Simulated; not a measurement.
**BaMgF4 (Cmc2_1): the host for defect calculations**

Aim: the runs on the perfect crystal BaMgF4 (Cmc2_1) that a defect calculation needs first.

Program: an electronic-structure code. Level of theory: plane-wave PAW DFT, PBEsol; relaxation of the host's cell and atoms; PAW set soft_1, in the first sound run; inputs show where later runs differ. Results are calculated unless marked as measured.

**1. Set-up**

The structure is orthorhombic, space group Cmc2_1 (No. 36). The conventional cell has a = 4.139 Å, b = 14.447 Å, c = 5.824 Å, α = 90.00°, β = 90.00°, γ = 90.00°. Nearest to Ba lie 11 F at 2.62 to 3.29 Å. Nearest to Mg lie 6 F at 1.93 to 2.07 Å. Nearest to F lie 2 Mg at 2.07 Å and 3 Ba at 2.85 to 3.29 Å. F has 1 Mg at 1.96 Å and 3 Ba at 2.66 to 2.68 Å nearest. Nearest to F lie 2 Mg at 1.95 to 2.00 Å and 2 Ba at 2.88 Å. Nearest to F lie 1 Mg at 1.93 Å and 3 Ba at 2.62 to 2.99 Å. Farther neighbours and most contacts between anions are not listed.

**2. Host cell relaxation**

Cell and atoms are relaxed together, until forces and stress fall under their thresholds.

Input file cell/input.yaml:

```yaml
crystal:
  lattice:
    - [2.0693077, -7.2233221, 0.0]
    - [2.0693077, 7.2233221, 0.0]
    - [0.0, 0.0, 5.8241744]
  atoms:
    - { symbol: Ba, position: [0.64623962, 0.35376038, 0.15537074] }
    - { symbol: Ba, position: [0.35376038, 0.64623962, 0.65537074] }
    - { symbol: Mg, position: [0.91356617, 0.08643383, 0.18897577] }
    - { symbol: Mg, position: [0.08643383, 0.91356617, 0.68897577] }
    - { symbol: F, position: [0.42164379, 0.57835621, 0.19540262] }
    - { symbol: F, position: [0.57835621, 0.42164379, 0.69540262] }
    - { symbol: F, position: [0.80430783, 0.19569217, 0.38882642] }
    - { symbol: F, position: [0.19569217, 0.80430783, 0.88882642] }
    - { symbol: F, position: [0.02317022, 0.97682978, 0.99429323] }
    - { symbol: F, position: [0.97682978, 0.02317022, 0.49429323] }
    - { symbol: F, position: [0.16825196, 0.83174804, 0.42661122] }
    - { symbol: F, position: [0.83174804, 0.16825196, 0.92661122] }
basis:
  ecutwfc: 420
  xc_grid: 2
hamiltonian:
  xc: pbesol
  pseudopotentials: { kind: paw, paw: { folder: soft_1 }, xc_functional: pbe }
kpoints:
  mp_grid: { grid: [7, 7, 5] }
scf:
  occupations: { method: fixed }
  max_iter: 100
relax:
  f_tol: 0.005
  max_steps: 60
  cell: {}
output:
  forces: true
  stress: true
checkpoint:
  write: "../cell.run"
  compress: false
  write_wavefunctions: false
  write_every: 100000
```

Started as:

```console
$ dft run input.yaml --threads 8 --pin off --max-ram 17899MiB --backend cpu --events-out ev --progress --plain --runs-dir out
```

Numbers of over 12 decimals in the logs are rounded to 6 here.

What it wrote:

```text
[... repeated set-up lines and file paths are left out, and long positions are rounded to six places ...]
Engine: dft, aarch64-unknown-linux-gnu
Pseudopotentials: kind: paw
Pseudopotential: Ba, paw, valence charge 10, recommended cutoff 420 eV (normal), soft_1/Ba.paw
Pseudopotential: Mg, paw, valence charge 10, recommended cutoff 420 eV (normal), soft_1/Mg.paw
Pseudopotential: F, paw, valence charge 7, recommended cutoff 420 eV (normal), soft_1/F.paw
Functional definition: PBEsol
  exchange = pbesol_x
  correlation = pbesol_c
Crystal: 12 atoms, lattice volume = 174.111 Å³
Basis set: ecut = 420 eV, 3373 PW (Γ), exchange–correlation on 108×108×80 points (8 copies of the dense FFT grid, shifted against one another)
Bands: 60, of which v1, the nominal top of the filled ones, is band 48 counted from 1 (47 counted from 0)
Symmetry: 4 space group operations
Space group: Cmc21 (ITA 36), of the structure as read, at distance tolerance 5.6e-5 Å
k-points: 48 of 245 (time reversal used)
Non-local potential: Ba, projectors of the file, l = 0: 3, l = 1: 2, l = 2: 2, l = 3: 2
Non-local potential: Mg, projectors of the file, l = 0: 3, l = 1: 2, l = 2: 1
Non-local potential: F, projectors of the file, l = 0: 2, l = 1: 2, l = 2: 1
PAW form: soft (Blöchl's): semilocal exchange-correlation on the pseudo side does not see the compensation charge
PAW frozen core: Ba, regenerated for the run's functional, and the local potential with it (the file was generated under x = pbe(κ = 0.804, μ = 0.219515), c = pbe(β = 0.066725))
PAW frozen core: Mg, regenerated for the run's functional, and the local potential with it (the file was generated under x = pbe(κ = 0.804, μ = 0.219515), c = pbe(β = 0.066725))
PAW frozen core: F, regenerated for the run's functional, and the local potential with it (the file was generated under x = pbe(κ = 0.804, μ = 0.219515), c = pbe(β = 0.066725))
PAW one-centre angular grid: Ba, 194 points (default); XC on 64 Gauss nodes
PAW one-centre angular grid: Mg, 110 points (default); XC on 64 Gauss nodes
PAW one-centre angular grid: F, 110 points (default); XC on 64 Gauss nodes
Initial density: superposition of atomic densities (chi_scale 0.1, normalization cell, long waves kept (reshape's long-wave potential 0.03 eV rms))
Initial wavefunctions: pseudopotential atomic-orbital guess
Functional: x = pbesol(κ = 0.804, μ = 0.123457), c = pbesol(β = 0.046)
SCF iter   1: F=—  HF=-21983.466526 eV  |F-HF|=—  |Δ(HF+E_count)|=         —  Δρ=1.34e-1  dr2=2.69e1  ethr=3.10e-3  ⟨swp⟩=6.6  Hψ=11799  notcnv=0  defer=423
preconditioner: auto → Resta (q_TF=auto, 2.471 Å⁻¹)  ε∞=4.2  [insulator: Δε(μ)=4.436 eV  Ē_g=13.736 eV  n_scr=44 (ndim 8)  ℏωp=24.5 eV  f_vac=0.000  ε∞_Penn≈4.2]
SCF iter   2: F=—  HF=-21976.407681 eV  |F-HF|=—  |Δ(HF+E_count)|=    7.06e0  Δρ=4.62e-2  dr2=3.42e0  ethr=3.10e-3  ⟨swp⟩=4.5  Hψ=7008  notcnv=0  defer=388
SCF iter   3: F=—  HF=-21975.732373 eV  |F-HF|=—  |Δ(HF+E_count)|=   6.75e-1  Δρ=2.00e-2  dr2=1.18e0  ethr=3.10e-3  ⟨swp⟩=3.0  Hψ=4949  notcnv=0  defer=288
automatic band count: iteration 3 solves 57 bands in place of 60: the levels show a gap, and the empty bands left out lie too high to hold charge; the band table lists the bands solved (type scf.n_extra_bands for more)
SCF iter   4: F=—  HF=-21975.480998 eV  |F-HF|=—  |Δ(HF+E_count)|=   2.51e-1  Δρ=1.12e-2  dr2=3.08e-1  ethr=1.23e-3  ⟨swp⟩=3.0  Hψ=4182  notcnv=0  defer=333
SCF iter   5: F=—  HF=-21975.392150 eV  |F-HF|=—  |Δ(HF+E_count)|=   8.88e-2  Δρ=3.72e-3  dr2=3.16e-2  ethr=3.21e-4  ⟨swp⟩=3.0  Hψ=5406  notcnv=0  defer=335
SCF iter   6: F=—  HF=-21975.387185 eV  |F-HF|=—  |Δ(HF+E_count)|=   4.96e-3  Δρ=8.16e-4  dr2=1.88e-3  ethr=3.30e-5  ⟨swp⟩=3.0  Hψ=4327  notcnv=0  defer=288
automatic band count: iteration 6 solves 56 bands in place of 57: the levels show a gap, and the empty bands left out lie too high to hold charge; the band table lists the bands solved (type scf.n_extra_bands for more)
SCF iter   7: F=—  HF=-21975.388648 eV  |F-HF|=—  |Δ(HF+E_count)|=   1.46e-3  Δρ=2.50e-4  dr2=1.00e-4  ethr=1.96e-6  ⟨swp⟩=3.0  Hψ=4674  notcnv=0  defer=288
SCF iter   8: F=—  HF=-21975.388807 eV  |F-HF|=—  |Δ(HF+E_count)|=   1.59e-4  Δρ=9.30e-5  dr2=1.13e-5  ethr=1.04e-7  ⟨swp⟩=2.0  Hψ=4380  notcnv=0  defer=288
SCF iter   9: F=—  HF=-21975.388741 eV  |F-HF|=—  |Δ(HF+E_count)|=   6.54e-5  Δρ=8.10e-5  dr2=6.59e-6  ethr=1.18e-8  ⟨swp⟩=2.0  Hψ=4481  notcnv=0  defer=284
SCF iter  10: F=—  HF=-21975.388742 eV  |F-HF|=—  |Δ(HF+E_count)|=   2.08e-7  Δρ=8.67e-6  dr2=2.00e-7  ethr=6.86e-9  ⟨swp⟩=2.0  Hψ=4404  notcnv=0  defer=285
SCF iter  11: F=-21975.388742 eV  HF=-21975.388742 eV  |F-HF|=1.22e-9  |Δ(HF+E_count)|=   2.85e-7  Δρ=4.18e-6  dr2=3.02e-8  ethr=1.04e-10  ⟨swp⟩=4.0  Hψ=9406  notcnv=0
SCF 1 converged in 11 iterations: F = -21975.388742 eV  dr2 = 3.02e-8
  greatest PAW one-centre occupation: 1.000 electrons in one spin orbital (limit 2), on the Mg atom at site 3 (counted from 0), in its partial waves of l = 0
relax step   1: F+E_penalty+E_count = -21975.38874187 eV  Δ(F+E_penalty+E_count) = +0.000e0 eV  max|allowed force component| = 2.179e-1 eV/Å  Δτ_max = 0.0000 Å  P = -0.910 GPa  Ω = 174.111 Å³  (11 SCF iters, dr2 threshold 1.00e-7 eV, accepted)
[... the SCF cycles and remarks between the steps are left out from here to the last step ...]
relax step   2: F+E_penalty+E_count = -21975.38678418 eV  Δ(F+E_penalty+E_count) = +1.958e-3 eV  max|allowed force component| = 3.976e-1 eV/Å  Δτ_max = 0.0914 Å  P = +1.505 GPa  Ω = 169.565 Å³  energy of the carried Pulay correction = +1.006e-2 eV  (7 SCF iters, dr2 threshold 1.20e-6 eV, rejected (line search))
relax step   3: F+E_penalty+E_count = -21975.42387479 eV  Δ(F+E_penalty+E_count) = -3.513e-2 eV  max|allowed force component| = 8.618e-2 eV/Å  Δτ_max = 0.0390 Å  P = +0.174 GPa  Ω = 171.915 Å³  energy of the carried Pulay correction = +4.824e-3 eV  (11 SCF iters, accepted)
relax step   4: F+E_penalty+E_count = -21975.42683695 eV  Δ(F+E_penalty+E_count) = -2.962e-3 eV  max|allowed force component| = 1.516e-1 eV/Å  Δτ_max = 0.0449 Å  P = -0.472 GPa  Ω = 174.394 Å³  energy of the carried Pulay correction = -6.161e-4 eV  (7 SCF iters, dr2 threshold 4.67e-7 eV, accepted)
relax step   5: F+E_penalty+E_count = -21975.43393192 eV  Δ(F+E_penalty+E_count) = -7.095e-3 eV  max|allowed force component| = 3.400e-2 eV/Å  Δτ_max = 0.0226 Å  P = +0.020 GPa  Ω = 173.493 Å³  energy of the carried Pulay correction = +1.351e-3 eV  (6 SCF iters, dr2 threshold 1.20e-6 eV, accepted)
relax step   6: F+E_penalty+E_count = -21975.43459270 eV  Δ(F+E_penalty+E_count) = -6.608e-4 eV  max|allowed force component| = 1.288e-2 eV/Å  Δτ_max = 0.0122 Å  P = +0.053 GPa  Ω = 173.506 Å³  energy of the carried Pulay correction = +1.322e-3 eV  (6 SCF iters, dr2 threshold 7.22e-8 eV, accepted)
relax step   7: F+E_penalty+E_count = -21975.43471974 eV  Δ(F+E_penalty+E_count) = -1.270e-4 eV  max|allowed force component| = 5.964e-3 eV/Å  Δτ_max = 0.0080 Å  P = -0.010 GPa  Ω = 173.584 Å³  energy of the carried Pulay correction = +1.153e-3 eV  (6 SCF iters, dr2 threshold 1.81e-8 eV, accepted)
relax step   8: F+E_penalty+E_count = -21975.43478246 eV  Δ(F+E_penalty+E_count) = -6.272e-5 eV  max|allowed force component| = 2.089e-3 eV/Å  Δτ_max = 0.0010 Å  P = +0.003 GPa  Ω = 173.561 Å³  energy of the carried Pulay correction = +1.204e-3 eV  (6 SCF iters, dr2 threshold 2.22e-9 eV, accepted)
relax step   9: F+E_penalty+E_count = -21975.43404060 eV  Δ(F+E_penalty+E_count) = +7.419e-4 eV  max|allowed force component| = 2.349e-3 eV/Å  Δτ_max = 0.0000 Å  P = -0.007 GPa  Ω = 173.561 Å³  stress off target by 5.65e-2 GPa  SCF on the basis re-selected at this cell (its energy is not comparable with the rows above)  (5 SCF iters)
relax step  10: F+E_penalty+E_count = -21975.43403409 eV  Δ(F+E_penalty+E_count) = +6.508e-6 eV  max|allowed force component| = 1.076e-3 eV/Å  Δτ_max = 0.0013 Å  P = +0.005 GPa  Ω = 173.580 Å³  energy of the carried Pulay correction = -4.521e-5 eV  (5 SCF iters, dr2 threshold 7.99e-9 eV, accepted)
iter 1 solved again at ethr=2.21e-7 eV; its pass at ethr=3.10e-3 eV (dr2=2.12e-4 eV) is discarded
SCF iter   1: F=—  HF=-21975.434208 eV  |F-HF|=—  |Δ(HF+E_count)|=         —  Δρ=4.94e-6  dr2=1.06e-8  ethr=2.21e-7  ⟨swp⟩=3.0  Hψ=17836  notcnv=0  defer=480
eigensolver tolerance schedule: the retry pair's looser diagonalisation over-reported the residual by 19982.80 of it (diagonalisation noise at an unbounded share of the residual, at the tolerance the schedule requests for it); [...]
SCF iter   2: F=—  HF=-21975.434093 eV  |F-HF|=—  |Δ(HF+E_count)|=   1.14e-4  Δρ=2.53e-6  dr2=3.61e-9  ethr=1.11e-11  ⟨swp⟩=3.1  Hψ=7088  notcnv=0  defer=480
SCF iter   3: F=—  HF=-21975.434093 eV  |F-HF|=—  |Δ(HF+E_count)|=   5.85e-9  Δρ=7.55e-7  dr2=7.21e-10  ethr=3.76e-12  ⟨swp⟩=2.0  Hψ=4814  notcnv=0  defer=480
SCF iter   4: F=-21975.434093 eV  HF=-21975.434093 eV  |F-HF|=1.13e-10  |Δ(HF+E_count)|=  2.73e-10  Δρ=3.82e-7  dr2=1.17e-10  ethr=1.00e-12  ⟨swp⟩=3.0  Hψ=10097  notcnv=0
SCF 11 converged in 4 iterations: F = -21975.434093 eV  dr2 = 1.17e-10
relax step  11: F+E_penalty+E_count = -21975.43409329 eV  Δ(F+E_penalty+E_count) = -5.920e-5 eV  max|allowed force component| = 1.079e-3 eV/Å  Δτ_max = 0.0000 Å  P = +0.005 GPa  Ω = 173.580 Å³  stress off target by 1.34e-2 GPa  SCF on the basis re-selected at this cell (its energy is not comparable with the rows above)  (4 SCF iters)
basis re-selected at this cell: Δ(F+E_penalty+E_count) = -5.920e-5 eV, ΔP = +0.000 GPa vs the last step (what re-selecting the basis moved, of the pressure what is left beyond the Pulay correction that the steps carried, after the strain that the cell walked [...]
SCF converged after 4 iterations
Free energy (F): -21975.434093 eV
Harris-Foulkes:  -21975.434093 eV  (|F-HF|=1.13e-10)
Internal energy: -21975.434093 eV  (E = F + TS)
E sigma→0 (E₀):  -21975.434093 eV
Fermi energy:    3.358568 eV
--- Per-component energies (eV) ---
  E_band       = -958.109615
  E_kinetic    = 2048.851450
  E_local      = -9076.306808  (includes V_loc(G=0)·N_el)
  E_nonlocal   = 1278.862394
  E_hartree    = 3328.777389
  E_xc         = -1059.284352
  E_vxc        = -1116.457878  (∫ρ·V_xc dr)
  E_paw        = -12384.558308  (= ΣΔE_a)
  E_vpaw       = -750.618369  (= ΣTr[D̂ρ^β])
  E_aug_tail   = 0.005235  (compensation charges beyond the density's cutoff)
  E_ewald      = -6112.541235
  E_core_change = 0.760141  (= ΣΔE_core)
  E_smearing   = -0.000000  (= −TS)
  E_closure    = -0.000000  (closes the sum)
  Σ components = -21975.434093   (vs F -21975.434093, Δ=0.00e0)
--- Forces (eV/Å), atoms counted from 1 ---
  atom   1  Ba     0.00000000     0.00107881     0.00029438
  atom   2  Ba     0.00000000    -0.00107881     0.00029438
  atom   3  Mg     0.00000000    -0.00047829     0.00002879
  atom   4  Mg     0.00000000     0.00047829     0.00002879
  atom   5  F      0.00000000     0.00025579     0.00005677
  atom   6  F      0.00000000    -0.00025579     0.00005677
  atom   7  F      0.00000000    -0.00087191    -0.00030053
  atom   8  F      0.00000000     0.00087191    -0.00030053
  atom   9  F      0.00000000    -0.00047400    -0.00000603
  atom  10  F      0.00000000     0.00047400    -0.00000603
  atom  11  F      0.00000000    -0.00005419    -0.00007513
  atom  12  F      0.00000000     0.00005419    -0.00007513
  max |Σ_I F_I| component: 3.52e-6 eV/Å
--- Stress (GPa, compression-positive) ---
       -0.003435       0.000000       0.000000
        0.000000       0.013384       0.000000
        0.000000       0.000000       0.005972
  P = ⅓ Tr σ = 0.0053 GPa (0.053 kbar)
--- Relaxed structure (9 steps of the walk, 8 accepted, 2 SCFs on fresh bases) ---
  F+E_penalty+E_count = -21975.43409329 eV   max|allowed force component| = 1.079e-3 eV/Å   (the final SCF, on the basis selected at the relaxed cell)
  cell:  # Å, volume = 173.5805 Å³
    - [2.045904, -7.285785, 0.0]
    - [2.045904, 7.285785, 0.0]
    - [0.0, 0.0, 5.822495]
  atoms:
    - { symbol: Ba, position: [0.650771, 0.349229, 0.146285] }
    - { symbol: Ba, position: [0.349229, 0.650771, 0.646285] }
    - { symbol: Mg, position: [0.915570, 0.084430, 0.189823] }
    - { symbol: Mg, position: [0.084430, 0.915570, 0.689823] }
    - { symbol: F, position: [0.420871, 0.579129, 0.203685] }
    - { symbol: F, position: [0.579129, 0.420871, 0.703685] }
    - { symbol: F, position: [0.802753, 0.197247, 0.381282] }
    - { symbol: F, position: [0.197247, 0.802753, 0.881282] }
    - { symbol: F, position: [0.028490, 0.971510, 1.008664] }
    - { symbol: F, position: [0.971510, 0.028490, 0.508664] }
    - { symbol: F, position: [0.163639, 0.836361, 0.419742] }
    - { symbol: F, position: [0.836361, 0.163639, 0.919742] }
```

Wall time 50 s (8 threads of Arm Neoverse V2, shared host); peak memory 0.9 GiB.

Step by step:

| step | energy less that of the first step (eV) | largest force component (eV/Å) | pressure (GPa) | volume (Å³) |
| --- | --- | --- | --- | --- |
| 1 | 0.0000 | 0.2180 | -0.91 | 174.11 |
| 2 | 0.0020 | 0.3976 | 1.51 | 169.57 |
| 3 | -0.0351 | 0.0862 | 0.17 | 171.92 |
| 4 | -0.0381 | 0.1516 | -0.47 | 174.39 |
| 5 | -0.0452 | 0.0340 | 0.02 | 173.49 |
| 6 | -0.0459 | 0.0129 | 0.05 | 173.51 |
| 7 | -0.0460 | 0.0060 | -0.01 | 173.58 |
| 8 | -0.0460 | 0.0021 | 0.00 | 173.56 |
| 9 | -0.0453 | 0.0023 | -0.01 | 173.56 |
| 10 | -0.0453 | 0.0011 | 0.00 | 173.58 |
| 11* | -0.0454 | 0.0011 | 0.01 | 173.58 |

Relaxation steps marked * repeat the geometry before them on a plane-wave basis chosen anew for their cell, so energy and pressure can jump there. The log counts 2 steps on a newly chosen plane-wave basis, not all of them marked here; energy and pressure can jump at such steps. Relaxation step 2 was tried and not accepted.

The run keeps the 4 symmetry operations that it works with, so distortions that break them were not tested.

| conventional cell, symmetrised | before | after | change |
| --- | --- | --- | --- |
| a (Å) | 4.139 | 4.092 | -1.1 % |
| b (Å) | 14.447 | 14.572 | +0.9 % |
| c (Å) | 5.824 | 5.822 | -0.0 % |
| volume (Å³/atom) | 14.51 | 14.47 | -0.3 % |

The atoms that moved most (Å, as changes of fractional coordinates times the final cell):

| atom | dx | dy | dz | length |
| --- | --- | --- | --- | --- |
| F9 | 0.000 | -0.078 | 0.084 | 0.114 |
| F10 | 0.000 | 0.078 | 0.084 | 0.114 |
| Ba2 | 0.000 | 0.066 | -0.053 | 0.085 |
| Ba1 | 0.000 | -0.066 | -0.053 | 0.085 |
| F11 | 0.000 | 0.067 | -0.040 | 0.078 |
| F12 | 0.000 | -0.067 | -0.040 | 0.078 |
| F5 | 0.000 | 0.011 | 0.048 | 0.050 |
| F6 | 0.000 | -0.011 | 0.048 | 0.050 |

This step gave:

```
pressure : 0.005307 GPa
```

The relaxation ends with a largest force component of 0.0011 eV/Å and a pressure of 0.01 GPa.

(Part 1 of 3 ends here.)

[Logs are printed without paths, hosts, clocks, repeated set-up lines and the standing remarks that a program may print on its own settings, such as how far it seeks lower states.]

[Hosts, paths, dates, database ids (printed as entryN), source tags and the programs' standing remarks are cut or masked in the printed files.]

[Runs of the host that timed out are not shown.]

[For some hosts the program warned that the k-mesh of the response run may be too coarse for force constants and the static dielectric constant; such warnings are not always shown.]
